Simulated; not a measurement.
# TlCl (Fm-3m): converging a phonon calculation, part 3 of 4

How do the frequencies of TlCl (Fm-3m) move with q mesh, k mesh and cutoff?

DFT LDA, scalar-relativistic, plane waves, PAW; PAW set soft_1.

So far. Step 10 (Another k mesh, k-mesh 6×6×6, q mesh 2×2×2): The highest optical mode at the zone centre (no LO-TO term) is 89.3 cm⁻¹, -0.2 cm⁻¹ against the base run. Step 11 (Another k mesh, q mesh 2×2×2): The highest optical mode at the zone centre (no LO-TO term) is 89.5 cm⁻¹, +0.0 cm⁻¹ against the base run. The relaxed cell has a = 6.197 Å (conventional setting).

### Step 12. Another k mesh, k-mesh 12×12×12, q mesh 2×2×2

The k mesh is changed to 12×12×12 on a small fixed q mesh, to find the coarsest that serves.

Input file input.yaml:

```yaml
crystal:
  lattice:
    - [0.0, 3.0983648508, 3.0983648508]
    - [3.0983648508, 0.0, 3.0983648508]
    - [3.0983648508, 3.0983648508, 0.0]
  atoms:
    - { symbol: Tl, position: [0.0, 0.0, 0.0] }
    - { symbol: Cl, position: [0.5, 0.5, 0.5] }
kpoints:
  mp_grid: { grid: [12, 12, 12] }
hamiltonian:
  xc: lda
  pseudopotentials: { kind: paw, paw: { folder: soft_1 }, xc_functional: pbe }
scf:
  occupations: { method: fixed }
output:
  eigenvalues: true
phonons:
  method: dfpt
  dielectric: true
  rigid_motions: translations
  qmesh: [2, 2, 2]
  temperatures: { t_max: 1000, t_step: 50 }
  qpath:
    path:
      - [[0.0, 0.0, 0.0], [0.5, 0.0, 0.5], [0.625, 0.25, 0.625]]
      - [[0.375, 0.375, 0.75], [0.0, 0.0, 0.0], [0.5, 0.5, 0.5], [0.5, 0.25, 0.75], [0.5, 0.0, 0.5]]
    npoints: 10
```

On the command line:

```bash
> dft run input.yaml --threads 4 --pin off --max-ram 10240MiB --backend cpu --events-out ev --progress --plain --runs-dir out
```

Numbers of over 12 decimals in the logs are rounded to 6 here.

What it wrote:

```text
[...]
Crystal: 2 atoms, lattice volume = 59.488 Å³
Basis set: ecut = 420 eV, 1211 PW (Γ), exchange–correlation on 60×60×60 points (8 copies of the dense FFT grid, shifted against one another)
Bands: 14, of which v1, the nominal top of the filled ones, is band 10 counted from 1 (9 counted from 0)
Symmetry: 48 space group operations
k-points: 163 of 1728 (irreducible under 8 space group operations, time reversal used)
[...]
optical modes at Γ + LO–TO along q̂ = [0.0000, 1.0000, 0.0000]:
      ω (cm⁻¹)  modes    IR ((D/Å)²/amu)
         89.53      2             5.6685
        166.49      1             2.8342
  optical modes at Γ + LO–TO along q̂ = [0.0000, 0.0000, 1.0000]:
      ω (cm⁻¹)  modes    IR ((D/Å)²/amu)
         89.53      2             5.6685
        166.49      1             2.8342
--- Phonons (arbitrary-q DFPT): 3 irreducible q on the 2×2×2 mesh ---
[...]
interpolated dispersion: 63 rows × 6 modes
[...]
[key lines of the parts left out:]
SCF converged after 8 iterations
Free energy (F): -12194.013899 eV
Fermi energy:    5.002400 eV
```

Elapsed: 42 s, on 4 threads of Intel Xeon Platinum 8488C (Sapphire Rapids), shared host; peak memory 1.4 GiB.

Frequencies (cm⁻¹) solved at each irreducible wavevector; negative means imaginary. Frequencies by wavevector, by row:

| q in reciprocal lattice units | star | mode 1 | mode 2 | mode 3 | mode 4 | mode 5 | mode 6 |
| --- | --- | --- | --- | --- | --- | --- | --- |
| 0 0 0 | 1 | 0 | 0 | 0 | 89.5 | 89.5 | 89.5 |
| 0 0 -0.5 | 4 | 38.1 | 38.1 | 71.1 | 128.5 | 128.5 | 164.2 |
| 0 -0.5 -0.5 | 3 | -13 | 12.2 | 12.2 | 69.9 | 81.7 | 81.7 |

The highest optical mode at the zone centre (no LO-TO term) is 89.5 cm⁻¹, +0.0 cm⁻¹ against the base run.

### Step 13. The series together

Times are for 4 threads of Intel Xeon Platinum 8488C (Sapphire Rapids), shared host. Results by setting:

| no. | k-mesh | lowest mode on the q mesh (acoustic modes at Γ apart) (cm⁻¹) | highest frequency on the path or at a solved wavevector (cm⁻¹) | time | memory (GiB) |
| --- | --- | --- | --- | --- | --- |
| 1 | 6×6×6 | -16.55 | 166.4 | 11 s | 0.64 |
| 2 | 8×8×8 | -13.51 | 166.5 | 17 s | 0.77 |
| 3 | 12×12×12 | -13 | 166.5 | 42 s | 1.4 |

The runs together. Phonon density of states against wavenumber; read off at these points; values in 1/cm⁻¹/cell:

| wavenumber (cm⁻¹) | 6×6×6 | 8×8×8 | 12×12×12 |
| --- | --- | --- | --- |
| -17.0 | 0 | - | - |
| -13.0 | 0 | 0 | 0 |
| -7.0 | 3.0e-5 | 1.0e-5 | 1.0e-5 |
| -3.0 | 7.0e-5 | 4.0e-5 | 3.0e-5 |
| 3.0 | 2.0e-4 | 1.4e-4 | 1.3e-4 |
| 7.0 | 6.0e-4 | 4.0e-4 | 3.9e-4 |
| 13.0 | 0.00278 | 0.00237 | 0.00228 |
| 17.0 | 0.00652 | 0.00659 | 0.0066 |
| 23.0 | 0.0198 | 0.0193 | 0.0192 |
| 27.0 | 0.042 | 0.0413 | 0.0413 |
| 33.0 | 0.152 | 0.149 | 0.148 |
| 35.0 | 0.235 | 0.238 | 0.239 |
| 37.0 | 0.184 | 0.185 | 0.185 |
| 43.0 | 0.0132 | 0.0132 | 0.0132 |
| 47.0 | 0.0232 | 0.0233 | 0.0233 |
| 53.0 | 0.0408 | 0.0409 | 0.0409 |
| 55.0 | 0.0612 | 0.0615 | 0.0615 |
| 57.0 | 0.0545 | 0.0547 | 0.0548 |
| 63.0 | 0.0293 | 0.0293 | 0.0293 |
| 67.0 | 0.0162 | 0.0163 | 0.0163 |
| 73.0 | 0.00323 | 0.00298 | 0.00293 |
| 77.0 | 0.00472 | 0.00458 | 0.00456 |
| 83.0 | 0.0106 | 0.0101 | 0.00997 |
| 87.0 | 0.0186 | 0.0183 | 0.0182 |
| 93.0 | 0.0366 | 0.0358 | 0.0357 |
| 97.0 | 0.0556 | 0.0560 | 0.0560 |
| 103.0 | 0.0753 | 0.0746 | 0.0746 |
| 105.0 | 0.0950 | 0.0945 | 0.0944 |
| 107.0 | 0.0882 | 0.0892 | 0.0893 |
| 113.0 | 0.0689 | 0.0695 | 0.0696 |
| 117.0 | 0.064 | 0.0644 | 0.0644 |
| 123.0 | 0.0352 | 0.0355 | 0.0356 |
| 127.0 | 0.0206 | 0.0208 | 0.0209 |
| 133.0 | 0.0132 | 0.0132 | 0.0132 |
| 137.0 | 0.0137 | 0.0138 | 0.0138 |
| 143.0 | 0.0149 | 0.0149 | 0.0149 |
| 147.0 | 0.0158 | 0.0158 | 0.0158 |
| 153.0 | 0.0177 | 0.0177 | 0.0177 |
| 157.0 | 0.0191 | 0.0191 | 0.0191 |
| 163.0 | 0.0228 | 0.0227 | 0.0227 |
| 167.0 | 3.1e-4 | 5.3e-4 | 5.3e-4 |

The runs together, line Cl. Partial phonon density of states, Cl against wavenumber; read off at these points; values in 1/cm⁻¹/cell:

| wavenumber (cm⁻¹) | 6×6×6 | 8×8×8 | 12×12×12 |
| --- | --- | --- | --- |
| -15.0 | 0 | - | - |
| -10.0 | 2.3e-4 | - | - |
| -5.0 | 1.1e-4 | 0 | 0 |
| 0.0 | 2.5e-5 | 7.3e-5 | 3.8e-5 |
| 5.0 | 4.6e-6 | 3.2e-4 | 3.3e-4 |
| 10.0 | 3.8e-4 | 2.2e-4 | 2.4e-4 |
| 15.0 | 6.7e-4 | 7.8e-4 | 7.8e-4 |
| 20.0 | 0.00249 | 0.00206 | 0.00200 |
| 25.0 | 0.00405 | 0.00419 | 0.00421 |
| 30.0 | 0.00705 | 0.00685 | 0.00683 |
| 33.3 | 0.00931 | 0.00915 | 0.00913 |
| 35.0 | 0.00889 | 0.00889 | 0.00889 |
| 40.0 | 0.004 | 0.00416 | 0.00418 |
| 45.0 | 0.00153 | 0.00149 | 0.00149 |
| 50.0 | 0.00177 | 0.00179 | 0.00179 |
| 55.0 | 0.00203 | 0.00201 | 0.00201 |
| 60.0 | 0.00121 | 0.00121 | 0.00121 |
| 65.0 | 3.7e-4 | 3.6e-4 | 3.6e-4 |
| 70.0 | 8.1e-4 | 7.4e-4 | 7.3e-4 |
| 75.0 | 0.00267 | 0.00261 | 0.00260 |
| 80.0 | 0.00548 | 0.00519 | 0.00516 |
| 85.0 | 0.0123 | 0.0120 | 0.0119 |
| 90.0 | 0.0236 | 0.0231 | 0.0231 |
| 95.0 | 0.0431 | 0.0421 | 0.0419 |
| 100.0 | 0.0572 | 0.0571 | 0.0570 |
| 105.0 | 0.0780 | 0.0783 | 0.0784 |
| 108.5 | 0.0829 | 0.0829 | 0.0829 |
| 110.0 | 0.0780 | 0.0787 | 0.0788 |
| 115.0 | 0.0616 | 0.0623 | 0.0624 |
| 120.0 | 0.0562 | 0.0563 | 0.0563 |
| 125.0 | 0.0251 | 0.0257 | 0.0258 |
| 130.0 | 0.0167 | 0.0166 | 0.0166 |
| 135.0 | 0.0128 | 0.0128 | 0.0129 |
| 140.0 | 0.0127 | 0.0127 | 0.0127 |
| 145.0 | 0.0182 | 0.0179 | 0.0179 |
| 150.0 | 0.0129 | 0.0131 | 0.0131 |
| 155.0 | 0.0196 | 0.0196 | 0.0196 |
| 156.2 | 0.0197 | 0.0196 | 0.0196 |
| 160.0 | 0.0179 | 0.0180 | 0.0180 |
| 165.0 | 0.0122 | 0.0120 | 0.0120 |
| 170.0 | 3.4e-4 | 4.2e-4 | 4.2e-4 |
| 175.0 | 0 | 0 | 0 |

### Step 14. Another cutoff, cutoff 170 eV, q mesh 2×2×2

The cutoff is set to 170 eV on a small fixed q mesh.

Edit input.yaml of step 12 so:

```diff
@@ -9,3 +9,3 @@
 kpoints:
-  mp_grid: { grid: [12, 12, 12] }
+  mp_grid: { grid: [8, 8, 8] }
 hamiltonian:
@@ -19,4 +19,2 @@
   method: dfpt
-  dielectric: true
-  rigid_motions: translations
   qmesh: [2, 2, 2]
@@ -28 +26,3 @@
     npoints: 10
+basis:
+  ecutwfc: 170
```

What it wrote:

```text
Warning: basis.ecutwfc = 170 eV is below the records' recommended 420 eV, and the density's cutoff is lower with it unless basis.ecutrho_ratio is high enough to keep the records' density cutoff: compare with a run at a higher cutoff
[...]
Crystal: 2 atoms, lattice volume = 59.488 Å³
Basis set: ecut = 170 eV, 307 PW (Γ), exchange–correlation on 40×40×40 points (8 copies of the dense FFT grid, shifted against one another)
Bands: 14, of which v1, the nominal top of the filled ones, is band 10 counted from 1 (9 counted from 0)
Symmetry: 48 space group operations
k-points: 29 of 512
[...]
SCF iter   1: F=—  HF=-12185.422233 eV  |F-HF|=—  |Δ(HF+E_count)|=         —  Δρ=6.80e-2  dr2=2.04e0  ethr=3.10e-3  ⟨swp⟩=4.1  Hψ=1940  notcnv=0  defer=12
[...]
SCF iter   8: F=-12184.468364 eV  HF=-12184.468364 eV  |F-HF|=7.28e-12  |Δ(HF+E_count)|=  8.15e-10  Δρ=1.10e-7  dr2=8.44e-12  ethr=1.00e-12  ⟨swp⟩=5.6  Hψ=2481  notcnv=0
SCF 1 converged in 8 iterations: F = -12184.468364 eV  dr2 = 8.44e-12
[...]
k-points: 59 of 512 (irreducible under 8 space group operations, time reversal used)
[...]
SCF iter   3: F=-12184.468364 eV  HF=-12184.468364 eV  |F-HF|=3.64e-12  |Δ(HF+E_count)|=  7.28e-12  Δρ=3.45e-8  dr2=3.30e-13  ethr=1.00e-12  ⟨swp⟩=1.0  Hψ=1888  notcnv=0
SCF 2 converged in 3 iterations: F = -12184.468364 eV  dr2 = 3.30e-13
[...]
SCF converged after 8 iterations
Free energy (F): -12184.468364 eV
[...]
Internal energy: -12184.468364 eV  (E = F + TS)
E sigma→0 (E₀):  -12184.468364 eV
Fermi energy:    4.862366 eV
[...]
--- Band table (eV; the first three rows and the last of 29) ---
  k-point 0: bands = [... 6 lower, 0.2207, 2.6863, 2.6863, 2.6863, 12.3215, 12.3215, 12.3215, 13.7945]
  k-point 1: bands = [... 6 lower, -0.0455, 2.7069, 2.7069, 3.0036, 10.8232, 11.6699, 11.6699, 13.5066]
  k-point 2: bands = [... 6 lower, -0.5331, 2.8149, 2.8149, 3.7228, 8.9612, 10.7061, 10.7061, 13.3956]
  k-point 28: bands = [... 6 lower, -0.0495, 1.6122, 1.6122, 3.7650, 9.3393, 10.0039, 10.0039, 14.8659]
[...]
ASR residual: 1.120e-4 → 0.000e0 eV/Å²; symmetrization residual: 1.247e-5 eV/Å²
  ASR residual per site (eV/Å²): 4.67e-5 1.12e-4
  Γ frequencies (cm⁻¹): 0.00 0.00 0.00 76.11 76.11 76.11
  Unit cell's response to a homogeneous field, on a k mesh of 8×8×8: 1 representative field direction (Σ response iterations 7)
  ε∞ (high-frequency dielectric tensor):
        4.671173    -0.000000     0.000000
        0.000000     4.671173    -0.000000
        0.000000     0.000000     4.671173
  ε⁰ (static dielectric tensor): not given — the deck does not say what the cell's rigid motions are, and on a molecule in a box or a wire the rigid rotations would enter the sum over the modes at Γ. For a crystal or a slab, whose only rigid motions are the translations, set phonons.rigid_motions: translations.
  Born effective charges Z* (e; rows j = field, columns β = displacement):
    site 0:
         1.76565   -0.00000    0.00000
         0.00000    1.76565    0.00000
        -0.00000    0.00000    1.76565
    site 1:
        -1.76565    0.00000   -0.00000
        -0.00000   -1.76565   -0.00000
         0.00000   -0.00000   -1.76565
  Z* charge neutrality: 4.469e-6 e pre-enforcement
  k-mesh period / interband length: 35.1 Å / 1.97 Å = 17.83 at k = (0.0000, 0.0000, -0.5000), direct gap 2.105 eV — 14 or more, which is no proof of convergence
  optical modes at Γ without the LO–TO term, one row a degenerate level:
      ω (cm⁻¹)  modes    IR ((D/Å)²/amu)
         76.11      3             7.1424
  optical modes at Γ + LO–TO along q̂ = [1.0000, 0.0000, 0.0000]:
      ω (cm⁻¹)  modes    IR ((D/Å)²/amu)
         76.11      2             4.7616
        155.14      1             2.3808
  optical modes at Γ + LO–TO along q̂ = [0.0000, 1.0000, 0.0000]:
      ω (cm⁻¹)  modes    IR ((D/Å)²/amu)
         76.11      2             4.7616
        155.14      1             2.3808
  optical modes at Γ + LO–TO along q̂ = [0.0000, 0.0000, 1.0000]:
      ω (cm⁻¹)  modes    IR ((D/Å)²/amu)
         76.11      2             4.7616
        155.14      1             2.3808
--- Phonons (arbitrary-q DFPT): 3 irreducible q on the 2×2×2 mesh ---
[...]
interpolated dispersion: 63 rows × 6 modes
[...]
```

Elapsed: 5.7 s, on 4 threads; peak memory 0.56 GiB; 18 s of CPU time.

The run finished; it serves as a test, and its numbers are not taken as the result.

### Step 15. Another cutoff, cutoff 230 eV, q mesh 2×2×2

The cutoff is set to 230 eV on a small fixed q mesh.

Edit input.yaml of step 14 so:

```diff
@@ -27,2 +27,2 @@
 basis:
-  ecutwfc: 170
+  ecutwfc: 230
```

What it wrote:

```text
[...]
Crystal: 2 atoms, lattice volume = 59.488 Å³
Basis set: ecut = 230 eV, 459 PW (Γ), exchange–correlation on 48×48×48 points (8 copies of the dense FFT grid, shifted against one another)
Bands: 14, of which v1, the nominal top of the filled ones, is band 10 counted from 1 (9 counted from 0)
Symmetry: 48 space group operations
k-points: 29 of 512
[...]
SCF iter   1: F=—  HF=-12193.883562 eV  |F-HF|=—  |Δ(HF+E_count)|=         —  Δρ=3.92e-2  dr2=1.70e0  ethr=3.10e-3  ⟨swp⟩=4.2  Hψ=1903  notcnv=0  defer=28
[...]
SCF iter   9: F=-12193.279789 eV  HF=-12193.279789 eV  |F-HF|=1.82e-12  |Δ(HF+E_count)|=  1.64e-11  Δρ=2.13e-8  dr2=2.18e-13  ethr=1.00e-12  ⟨swp⟩=7.0  Hψ=2205  notcnv=0
SCF 1 converged in 9 iterations: F = -12193.279789 eV  dr2 = 2.18e-13
[...]
k-points: 59 of 512 (irreducible under 8 space group operations, time reversal used)
[...]
SCF iter   5: F=-12193.279789 eV  HF=-12193.279789 eV  |F-HF|=3.09e-11  |Δ(HF+E_count)|=  1.46e-11  Δρ=4.53e-7  dr2=7.58e-11  ethr=1.00e-12  ⟨swp⟩=4.1  Hψ=2611  notcnv=0
SCF 2 converged in 5 iterations: F = -12193.279789 eV  dr2 = 7.58e-11
[...]
SCF converged after 9 iterations
Free energy (F): -12193.279789 eV
[...]
Internal energy: -12193.279789 eV  (E = F + TS)
E sigma→0 (E₀):  -12193.279789 eV
Fermi energy:    4.986868 eV
[...]
--- Band table (eV; the first three rows and the last of 29) ---
  k-point 0: bands = [... 6 lower, 0.5088, 2.5615, 2.5615, 2.5615, 12.1096, 12.1096, 12.1096, 13.4717]
  k-point 1: bands = [... 6 lower, 0.1928, 2.5940, 2.5940, 2.9597, 10.6458, 11.3769, 11.3769, 13.3609]
  k-point 2: bands = [... 6 lower, -0.3471, 2.6799, 2.6799, 3.7424, 8.8338, 10.3698, 10.3698, 13.2890]
  k-point 28: bands = [... 6 lower, 0.1719, 1.4989, 1.4989, 3.8024, 9.0980, 9.8220, 9.8220, 14.6341]
[...]
ASR residual: 3.555e-5 → 0.000e0 eV/Å²; symmetrization residual: 3.036e-6 eV/Å²
  ASR residual per site (eV/Å²): 3.55e-5 7.15e-6
  Γ frequencies (cm⁻¹): 0.00 0.00 0.00 94.22 94.22 94.22
[...]
ε∞ (high-frequency dielectric tensor):
        5.050261    -0.000000     0.000000
        0.000000     5.050261    -0.000000
       -0.000000    -0.000000     5.050261
[...]
Born effective charges Z* (e; rows j = field, columns β = displacement):
    site 0:
         1.91808   -0.00000    0.00000
        -0.00000    1.91808    0.00000
        -0.00000    0.00000    1.91808
    site 1:
        -1.91808    0.00000   -0.00000
         0.00000   -1.91808   -0.00000
         0.00000   -0.00000   -1.91808
  Z* charge neutrality: 1.572e-5 e pre-enforcement
[...]
optical modes at Γ without the LO–TO term, one row a degenerate level:
      ω (cm⁻¹)  modes    IR ((D/Å)²/amu)
         94.22      3             8.4288
  optical modes at Γ + LO–TO along q̂ = [1.0000, 0.0000, 0.0000]:
      ω (cm⁻¹)  modes    IR ((D/Å)²/amu)
         94.22      2             5.6192
        169.77      1             2.8096
  optical modes at Γ + LO–TO along q̂ = [0.0000, 1.0000, 0.0000]:
      ω (cm⁻¹)  modes    IR ((D/Å)²/amu)
         94.22      2             5.6192
        169.77      1             2.8096
  optical modes at Γ + LO–TO along q̂ = [0.0000, 0.0000, 1.0000]:
      ω (cm⁻¹)  modes    IR ((D/Å)²/amu)
         94.22      2             5.6192
        169.77      1             2.8096
--- Phonons (arbitrary-q DFPT): 3 irreducible q on the 2×2×2 mesh ---
[...]
interpolated dispersion: 63 rows × 6 modes
[...]
zero-point energy: 0.029880 eV/cell   skipped modes (ω ≤ 0): 3   left out of the sums: 8.57e-5 of the cell's modes: C_V's classical limit lies that fraction below 3 k_B per atom; for a crystal, a wire or a layer, F and S can be off by more, and a phonons.interpolated_qmesh denser along its periods is the remedy for the sampling
```

Elapsed: 6.8 s, on 4 threads; peak memory 0.59 GiB.

The run finished; it serves as a test, and its numbers are not taken as the result.

[end of part 3 of 4]

[Logs are printed without paths, hosts, clocks, repeated set-up lines and the standing remarks that a program may print on its own settings, such as how far it seeks lower states.]

[Hosts, paths, dates, database ids (printed as entryN), source tags and the programs' standing remarks are cut or masked in the printed files.]
